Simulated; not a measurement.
# Bands by layer and vacuum level of monolayer SnO, strain +3 %, part 2 of 3

How far below the vacuum do the levels of monolayer SnO, strain +3 % lie, and where along the normal do they sit? Spin–orbit coupling is left out of the bands unless a step names it.

DFT, PBEsol, plane-wave PAW, scalar-relativistic; PAW set soft_1.

So far, gap on the k-mesh (eV): step 2 (relaxation) 2.45.

### Step 3. Layer-resolved bands, DOS and potential (continued)

A(k,E), total over k along the path and E. Zero: valence-band maximum.

Values in eV⁻¹, 12 rows by 16 columns, each cell a mean:
```
1.3 1.3 3.3 2.5 2.5 3.1 2.7 2.1 1.3 1.2 0.8 1.5 1.7 3.5 3.0 2.4
0.6 1.5 0.8 1.2 1.2 1.2 2.0 1.7 0.9 0.9 1.2 1.2 2.5 1.0 0.7 1.3
1.5 1.9 2.1 0.3 0.2 1.3 1.3 1.3 1.5 0.7 0.8 0.9 0.2 1.7 1.4 0.2
0.3 0.1 0.2 1.6 1.7 0.6 0.1 0.1 0.4 1.2 1.1 0.9 0.9 0.4 0.8 1.7
0.0 0.0 0.0 0.1 0.1 0.1 0.0 0.0 0.0 0.1 0.1 0.1 0.1 0.0 0.1 0.1
0.1 0.5 0.8 0.7 0.7 0.6 0.3 0.1 0.1 0.1 0.1 0.3 0.8 0.8 0.8 0.7
1.7 0.8 0.4 0.9 1.0 1.2 1.5 2.1 2.5 2.3 2.1 0.9 0.3 0.2 0.3 0.9
0.1 0.6 0.9 0.9 0.9 0.6 1.0 0.7 0.8 1.2 1.4 2.4 1.7 1.4 1.4 1.0
0.9 1.7 1.7 1.2 1.1 1.3 1.0 1.5 0.6 0.2 0.1 0.2 1.2 1.3 1.3 1.0
2.7 1.1 0.3 0.9 1.0 0.5 0.9 0.3 1.3 1.6 1.7 1.7 0.9 1.1 1.2 1.0
0.2 1.3 2.5 1.8 1.8 2.2 1.0 0.8 0.4 0.1 0.1 0.2 1.1 1.7 1.6 1.8
1.5 0.6 0.1 0.1 0.1 0.1 0.8 0.0 0.0 0.0 0.0 0.4 0.6 0.1 0.1 0.1
```
Columns: k along the path (Å⁻¹) from 0 to 3.10 (not evenly spaced); rows upwards: E (eV) from -6.44 to 6.10.

A(k,E), top over k along the path and E. Zero: valence-band maximum.

Ten even steps from '_' (0.00 eV⁻¹) to '@' (1.69 eV⁻¹), each cell a mean:
```
____..++****----::..====--::::..__________::__::==@@@@==----
--::....----==++**%%****================----++--==--..--==++
__..::::__..--::....--..--==----::::::::------++--____..--::
____..::--::__________--++--..______________----==::::::____
__::==++==__________..::..--==--..______::--..____----______
++==::____--::__..--::______..==********::______::::::--..__
____________..----..____________________::----::..______::--
____________________________________________________________
____________________________________________________________
____________________________________________________________
____....::::............____________________..::::::::::::..
==::..________________..::::::..::--------::..______________
..::::____________________..--++==------::..________________
______..________________::::____________....::::::....______
__________..______..::::____________________________________
____........______..__....__________________________________
....______________________..........__________....__________
::..________::--::________________....::::::..______..::----
____....::::..__..::________......__________....__..::..____
______....__________::......____________________::....__..__
____..________________..______________________..____________
::..____________________..__________________________________
```
Columns: k along the path (Å⁻¹) from 0 to 3.10 (not evenly spaced); rows upwards: E (eV) from -6.44 to 6.10.

A(k,E), middle over k along the path and E. Zero: valence-band maximum.

Values in eV⁻¹, 12 rows by 16 columns, each cell a mean:
```
0.61 0.20 0.37 0.22 0.22 0.35 0.47 0.66 0.33 0.23 0.17 0.44 0.48 0.56 0.32 0.21
0.30 0.62 0.13 0.12 0.10 0.13 0.57 0.45 0.18 0.19 0.24 0.26 0.66 0.30 0.08 0.11
0.32 0.50 0.81 0.11 0.05 0.59 0.42 0.19 0.23 0.10 0.10 0.14 0.05 0.56 0.53 0.05
0.08 0.03 0.09 0.75 0.79 0.27 0.02 0.02 0.06 0.17 0.17 0.14 0.13 0.08 0.35 0.78
0.01 0.02 0.02 0.03 0.03 0.02 0.02 0.01 0.02 0.02 0.02 0.02 0.02 0.02 0.02 0.03
0.05 0.19 0.30 0.30 0.30 0.25 0.14 0.05 0.05 0.05 0.05 0.11 0.27 0.30 0.32 0.31
0.60 0.35 0.25 0.69 0.81 0.87 1.01 1.16 1.23 1.15 1.08 0.32 0.10 0.08 0.16 0.70
0.05 0.30 0.63 0.66 0.62 0.36 0.35 0.22 0.58 0.88 0.94 1.67 1.03 0.90 0.99 0.72
0.69 1.16 1.07 0.83 0.80 0.76 0.57 1.07 0.41 0.10 0.09 0.11 0.91 0.93 0.95 0.83
1.82 0.85 0.20 0.33 0.31 0.38 0.70 0.20 0.65 0.83 0.86 0.85 0.51 0.78 0.53 0.26
0.10 0.78 1.63 1.34 1.36 1.43 0.58 0.43 0.21 0.05 0.05 0.09 0.58 0.90 1.13 1.36
0.78 0.32 0.04 0.05 0.05 0.07 0.51 0.02 0.01 0.01 0.01 0.23 0.38 0.04 0.04 0.05
```
Columns: k along the path (Å⁻¹) from 0 to 3.10 (not evenly spaced); rows upwards: E (eV) from -6.44 to 6.10.

Peaks of A(k,E) at the labelled points: for each region the eleven nearest the zero at most, each over 6 % of that point's highest, and the highest may be left out; weight and spread sum the levels within three half widths or 0.3 eV, so near peaks share levels. Peaks of the spectral function, the first 40 of 97 rows:

| point | weight on | E (eV) | A (1/eV) | weight near the peak | rms spread of levels (eV) |
| --- | --- | --- | --- | --- | --- |
| S | total | -6.26 | 7.97 | 2 | 0.002 |
| S | total | -3.86 | 8.183 | 2 | 0.001 |
| S | total | -3.38 | 8.102 | 2 | 0 |
| S | total | -0.62 | 7.899 | 2 | 0.002 |
| S | total | 3.1 | 7.964 | 2 | 0.003 |
| S | total | 5.26 | 7.979 | 2 | 0.001 |
| S | top | -6.26 | 1.449 | 0.364 | 0.002 |
| S | top | -3.86 | 1.095 | 0.271 | 0.001 |
| S | top | -3.38 | 0.51 | 0.121 | 0 |
| S | top | -0.62 | 2.394 | 0.609 | 0.001 |
| S | top | 3.1 | 2.965 | 0.746 | 0.002 |
| S | top | 5.26 | 1.711 | 0.427 | 0.001 |
| S | middle | -6.26 | 4.207 | 1.055 | 0.002 |
| S | middle | -3.86 | 4.969 | 1.204 | 0.001 |
| S | middle | -3.38 | 6.427 | 1.598 | 0 |
| S | middle | -0.62 | 2.766 | 0.699 | 0.002 |
| S | middle | 3.1 | 1.676 | 0.42 | 0.003 |
| S | middle | 5.26 | 3.958 | 0.995 | 0.001 |
| Γ | total | -4.96 | 4.623 | 2 | 0.095 |
| Γ | total | -4.78 | 4.633 | 2 | 0.095 |
| Γ | total | -3.9 | 4.052 | 1 | 0 |
| Γ | total | -2.82 | 4.07 | 1 | 0 |
| Γ | total | -2.12 | 4.078 | 1 | 0 |
| Γ | total | -1.08 | 4.004 | 1 | 0 |
| Γ | total | -0.08 | 4.023 | 1 | 0 |
| Γ | total | 2.5 | 5.252 | 2 | 0.062 |
| Γ | total | 2.6 | 5.247 | 2 | 0.062 |
| Γ | total | 5.06 | 8.483 | 3 | 0.097 |
| Γ | total | 5.26 | 5.187 | 3 | 0.097 |
| Γ | top | -4.96 | 0.303 | 0.134 | 0.095 |
| Γ | top | -4.78 | 0.335 | 0.134 | 0.095 |
| Γ | top | -3.9 | 1.52 | 0.382 | 0 |
| Γ | top | -2.82 | 0.173 | 0.04 | 0 |
| Γ | top | -2.12 | 0.367 | 0.09 | 0 |
| Γ | top | -0.08 | 1.039 | 0.26 | 0 |
| Γ | top | 2.5 | 1.246 | 0.449 | 0.062 |
| Γ | top | 2.58 | 1.113 | 0.449 | 0.062 |
| Γ | top | 5.06 | 2.261 | 0.79 | 0.094 |
| Γ | top | 5.26 | 1.375 | 0.79 | 0.094 |
| Γ | top | 5.78 | 1.636 | 0.392 | 0 |

The DOS has structure finer than the step of the table below, so its rows give means over 2 eV, whole bins alone (the curve runs from -22.5 to 5.98 eV). Peaks (eV: height): total -20.3: 60.3; O 2p -4.9: 2.03, -4.0: 2.22, -3.3: 2.56, -2.3: 2.42; Sn 5s -6.8: 1.85, -6.2: 0.718, -0.6: 0.898, -0.1: 0.951; Sn 5p -4.7: 0.647, -0.1: 1.05, 3.2: 2.56, 5.1: 3.62; O 2s -20.6: 1.15, -17.7: 1.38, -17.3: 2.09, -16.8: 2.06.

Table of DOS by E, zero at the valence-band maximum; means over each step; values in states/eV/cell:

| E (eV) | total | O 2p | Sn 5s | Sn 5p | O 2s | Sn 4d |
| --- | --- | --- | --- | --- | --- | --- |
| -20 | 10.00 | 0.0277 | 0.00588 | 0.0244 | 0.167 | 9.77 |
| -18 | 1.23 | 0.00588 | 0.0719 | 0.171 | 0.863 | 0.116 |
| -16 | 0.770 | 0.00217 | 0.00512 | 0.0547 | 0.627 | 0.0785 |
| -14 | 0 | 0 | 0 | 0 | 0 | 0 |
| -12 | 0 | 0 | 0 | 0 | 0 | 0 |
| -10 | 0 | 0 | 0 | 0 | 0 | 0 |
| -8 | 0.534 | 0.266 | 0.242 | 0.0168 | 0.00698 | 0.00157 |
| -6 | 1.34 | 0.638 | 0.596 | 0.0467 | 0.0505 | 0.00339 |
| -4 | 2.55 | 1.81 | 0.183 | 0.481 | 0.0460 | 0.0118 |
| -2 | 2.13 | 1.53 | 0.225 | 0.322 | 0.0228 | 0.00810 |
| 0 | 1.44 | 0.681 | 0.367 | 0.377 | 0.00234 | 0.00140 |
| 2 | 0.507 | 0.0318 | 0.0246 | 0.378 | 0.0464 | 2.3e-4 |
| 4 | 2.35 | 0.326 | 0.131 | 1.55 | 0.120 | 0.00189 |

Sums over each group's atoms; a table of it gives point samples, which can step over narrow peaks. DOS of the group against E, zero at the valence-band maximum; 7 of 8 lines; values in states/eV:

| E (eV) | layer 2: O 2p | layer 3: Sn 5s | layer 1: Sn 5s | layer 3: Sn 5p | layer 1: Sn 5p | layer 2: O 2s | layer 1: Sn 4d |
| --- | --- | --- | --- | --- | --- | --- | --- |
| -22 | 0 | 0 | 0 | 0 | 0 | 0 | 0 |
| -20 | 0.0142 | 2.2e-4 | 2.2e-4 | 8.7e-4 | 8.5e-4 | 0.00252 | 3.57 |
| -18 | 0.00672 | 0.0513 | 0.0514 | 0.0907 | 0.0907 | 0.808 | 0.0518 |
| -16 | 6.8e-5 | 1.5e-5 | 1.5e-5 | 6.6e-4 | 6.6e-4 | 0.116 | 0.00663 |
| -14 | 0 | 0 | 0 | 0 | 0 | 0 | 0 |
| -12 | 0 | 0 | 0 | 0 | 0 | 0 | 0 |
| -10 | 0 | 0 | 0 | 0 | 0 | 0 | 0 |
| -8 | 0.260 | 0.116 | 0.116 | 0.0138 | 0.0138 | 0.00276 | 6.8e-4 |
| -6 | 0.271 | 0.130 | 0.130 | 0.00264 | 0.00264 | 0.0366 | 4.9e-4 |
| -4 | 2.07 | 0.107 | 0.107 | 0.287 | 0.287 | 0.0509 | 0.00620 |
| -2 | 1.20 | 0.0624 | 0.0622 | 0.0881 | 0.0879 | 0.0240 | 0.00370 |
| 0 | 1.08 | 0.295 | 0.297 | 0.332 | 0.332 | 6.6e-4 | 9.8e-4 |
| 2 | 0 | 0 | 0 | 4.5e-5 | 4.5e-5 | 1.6e-5 | 0 |
| 4 | 0.274 | 0.0841 | 0.0853 | 0.643 | 0.646 | 0.0745 | 7.7e-4 |

Simulated valence spectra by photon energy, shown to 13 eV, since a deeper line would dwarf them at some energies; the 100 % can be that line's tail at the edge; this run's widths, added to any smearing of the DOS itself: Gaussian 0.15 eV, Lorentzian 0.1 eV plus 0.03 an eV of depth. Table of intensity by binding energy, zero at the valence-band maximum; values in % of the maximum within 13 eV:

| binding energy (eV) | 21.2 eV | 100 eV | 1486.7 eV | 8047.8 eV | 9251.7 eV |
| --- | --- | --- | --- | --- | --- |
| -1 | 1.48 | 1.65 | 3.65 | 1.59 | 1.51 |
| 0 | 53.1 | 50.4 | 71.4 | 62.5 | 61.3 |
| 1 | 84.9 | 82.7 | 80.7 | 66.0 | 64.7 |
| 2 | 64.0 | 64.0 | 35.6 | 19.1 | 18.4 |
| 3 | 80.9 | 80.0 | 35.2 | 13.1 | 12.1 |
| 4 | 93.7 | 92.4 | 62.3 | 35.6 | 34.1 |
| 5 | 64.4 | 65.3 | 59.3 | 38.7 | 37.5 |
| 6 | 19.6 | 23.6 | 39.2 | 33.5 | 33.3 |
| 7 | 47.0 | 53.5 | 86.8 | 85.6 | 85.6 |
| 8 | 12.1 | 13.8 | 25.4 | 20.4 | 20.2 |
| 9 | 1.48 | 2.41 | 9.92 | 3.29 | 3.06 |
| 10 | 0.700 | 1.74 | 10.4 | 2.36 | 2.09 |
| 11 | 0.438 | 1.72 | 12.3 | 2.36 | 2.03 |
| 12 | - | 1.96 | 15.3 | 2.72 | 2.29 |

Maxima picked by a test of local sharpness, so broad peaks and shoulders can be missing; peaks within 0.45 eV of a curve's cut are left out. Valence peaks, by row, the first 40 of 53 rows:

| photon energy (eV) | binding energy (eV) | height (% of the maximum within 13 eV) | main shell | its share (%) |
| --- | --- | --- | --- | --- |
| 21.2 | 6.841 | 52.76 | O 2p | 98.56 |
| 21.2 | 5.591 | 22.43 | O 2p | 97.46 |
| 21.2 | 4.691 | 84.68 | O 2p | 93.04 |
| 21.2 | 3.941 | 94.63 | O 2p | 93.97 |
| 21.2 | 3.291 | 96.15 | O 2p | 95.63 |
| 21.2 | 2.391 | 100 | O 2p | 97.47 |
| 21.2 | 0.9912 | 85.77 | O 2p | 92.19 |
| 21.2 | 0.1412 | 69.02 | O 2p | 86.73 |
| 100 | 20.29 | 520.7 | Sn 4d | 97.75 |
| 100 | 17.04 | 69.93 | O 2s | 80.19 |
| 100 | 6.841 | 60.29 | O 2p | 85.69 |
| 100 | 5.591 | 27.3 | O 2p | 79.58 |
| 100 | 4.741 | 84.47 | O 2p | 92.57 |
| 100 | 3.991 | 93.02 | O 2p | 94.71 |
| 100 | 3.291 | 94.28 | O 2p | 96.89 |
| 100 | 2.391 | 100 | O 2p | 96.84 |
| 100 | 0.9912 | 83.62 | O 2p | 93.95 |
| 100 | 0.1412 | 65.45 | O 2p | 90.86 |
| 1487 | 20.29 | 6239 | Sn 4d | 99.59 |
| 1487 | 17.24 | 309.6 | Sn 4d | 53.89 |
| 1487 | 6.841 | 100 | Sn 5s | 78.2 |
| 1487 | 5.641 | 44.7 | Sn 5s | 61.17 |
| 1487 | 4.841 | 72.56 | Sn 5s | 33.52 |
| 1487 | 4.191 | 67.43 | Sn 5s | 31.99 |
| 1487 | 3.341 | 43.94 | Sn 5p | 36.21 |
| 1487 | 2.491 | 43.72 | O 2p | 32.61 |
| 1487 | 1.141 | 83.84 | Sn 5s | 49.39 |
| 1487 | 0.5912 | 91.43 | Sn 5s | 54.43 |
| 1487 | 0.1412 | 96.98 | Sn 5s | 52.88 |
| 8048 | 20.29 | 918.8 | Sn 4d | 99.17 |
| 8048 | 17.24 | 66.84 | O 2s | 48.56 |
| 8048 | 6.841 | 100 | Sn 5s | 95.98 |
| 8048 | 5.641 | 37.43 | Sn 5s | 89.67 |
| 8048 | 4.841 | 47.2 | Sn 5s | 63.26 |
| 8048 | 4.191 | 43.31 | Sn 5s | 61.12 |
| 8048 | 3.341 | 17.75 | Sn 5p | 60.66 |
| 8048 | 2.541 | 18.6 | Sn 5s | 47.52 |
| 8048 | 2.041 | 19.38 | Sn 5s | 59.82 |
| 8048 | 1.141 | 70.14 | Sn 5s | 72.47 |
| 8048 | 0.5912 | 82.11 | Sn 5s | 74.38 |

From the valence-band maximum. Planar mean, electrostatic potential against z:

| z (Å) | planar mean, electrostatic potential (eV) |
| --- | --- |
| 0.0 | 5.21 |
| 0.5 | 5.21 |
| 1.0 | 5.21 |
| 1.5 | 5.21 |
| 2.0 | 5.21 |
| 2.5 | 5.21 |
| 3.0 | 5.21 |
| 3.5 | 5.21 |
| 4.0 | 5.21 |
| 4.5 | 5.20 |
| 5.0 | 5.18 |
| 5.5 | 5.09 |
| 6.0 | 4.75 |
| 6.5 | 3.61 |
| 7.0 | -0.509 |
| 7.5 | -2.71 |
| 8.0 | -2.93 |
| 8.5 | -6.21 |
| 9.0 | -6.85 |
| 9.5 | -4.51 |
| 10.0 | -2.48 |
| 10.5 | -2.63 |
| 11.0 | 1.95 |
| 11.5 | 4.31 |
| 12.0 | 4.96 |
| 12.5 | 5.14 |
| 13.0 | 5.19 |
| 13.5 | 5.21 |
| 14.0 | 5.21 |
| 14.5 | 5.21 |
| 15.0 | 5.21 |
| 15.5 | 5.21 |
| 16.0 | 5.21 |
| 16.5 | 5.21 |
| 17.0 | 5.21 |
| 17.5 | 5.21 |

The intensity has structure finer than the step of the table below, so its rows give means over 1 eV, whole bins alone (the curve runs from -22.5 to 1.38 eV). Peaks (eV: height): O K -6.8: 45.5, -2.7: 99.9; O K, E along x -6.8: 48.8, -2.5: 104; O K, E along y -6.8: 49.2, -1.1: 104; O K, E along z -6.8: 38.5, -3.7: 142, -0.2: 88.0.

Shapes are the site's partial DOS without matrix elements, which overweights lines from ligand s bands. The intensity by emission energy less the core level's binding energy, zero at the valence-band maximum; means over each step; values in % of the unpolarised maximum:

| emission energy less the core level's binding energy (eV) | O K | O K, E along x | O K, E along y | O K, E along z |
| --- | --- | --- | --- | --- |
| -22 | 0.234 | 0.256 | 0.251 | 0.195 |
| -21 | 0.956 | 1.06 | 1.03 | 0.771 |
| -20 | 1.44 | 1.58 | 1.56 | 1.18 |
| -19 | 0.470 | 0.533 | 0.534 | 0.344 |
| -18 | 0.466 | 0.594 | 0.623 | 0.181 |
| -17 | 0.496 | 0.633 | 0.687 | 0.170 |
| -16 | 0.296 | 0.348 | 0.365 | 0.175 |
| -15 | 0.238 | 0.259 | 0.258 | 0.198 |
| -14 | 0.270 | 0.289 | 0.284 | 0.236 |
| -13 | 0.334 | 0.359 | 0.349 | 0.293 |
| -12 | 0.439 | 0.477 | 0.462 | 0.379 |
| -11 | 0.625 | 0.693 | 0.664 | 0.519 |
| -10 | 1.02 | 1.18 | 1.11 | 0.776 |
| -9 | 2.77 | 3.67 | 3.21 | 1.43 |
| -8 | 14.6 | 20.4 | 17.6 | 5.98 |
| -7 | 39.9 | 44.8 | 44.2 | 30.8 |
| -6 | 31.5 | 36.0 | 36.4 | 22.1 |
| -5 | 61.1 | 61.7 | 62.2 | 59.3 |
| -4 | 92.3 | 73.3 | 72.0 | 132 |
| -3 | 97.8 | 90.4 | 84.2 | 119 |
| -2 | 79.1 | 91.3 | 89.4 | 56.5 |
| -1 | 69.6 | 78.0 | 92.6 | 38.1 |
| 0 | 37.8 | 21.7 | 23.9 | 67.7 |

Window up to 6.0 eV. Shell moments, by row:

| element | shell | occupied states an atom | centre of occupied part (eV) | rms width of occupied part (eV) | centre up to the window's top (eV) | rms width up to the window's top (eV) |
| --- | --- | --- | --- | --- | --- | --- |
| Sn | 5s | 1.696 | -4.965 | 4.032 | -3.849 | 4.844 |
| Sn | 5p | 1.493 | -5.041 | 5.962 | 1.395 | 5.588 |
| Sn | 4d | 9.995 | -20.22 | 0.9669 | -20.21 | 1.062 |
| O | 2s | 1.785 | -16.62 | 3.547 | -14.77 | 6.742 |
| O | 2p | 4.963 | -3.521 | 2.435 | -2.616 | 3.44 |

Cost of the run (SCF, states at listed k-points and DOS, PBEsol, SnO, 4 atoms, k-mesh 8×8×1, cutoff 420 eV): 14 s of wall time on 4 threads of Arm Neoverse V1, shared host.

[end of part 2 of 3]

[Logs are printed without paths, hosts, clocks, repeated set-up lines and the standing remarks that a program may print on its own settings, such as how far it seeks lower states.]

[Hosts, paths, dates, database ids (printed as entryN), source tags and the programs' standing remarks are cut or masked in the printed files.]

[Maps of the electrostatic potential energy from the program leave out the sawtooth potential of an applied field or a dipole correction, so their vacuum need not be flat; work functions include it.]
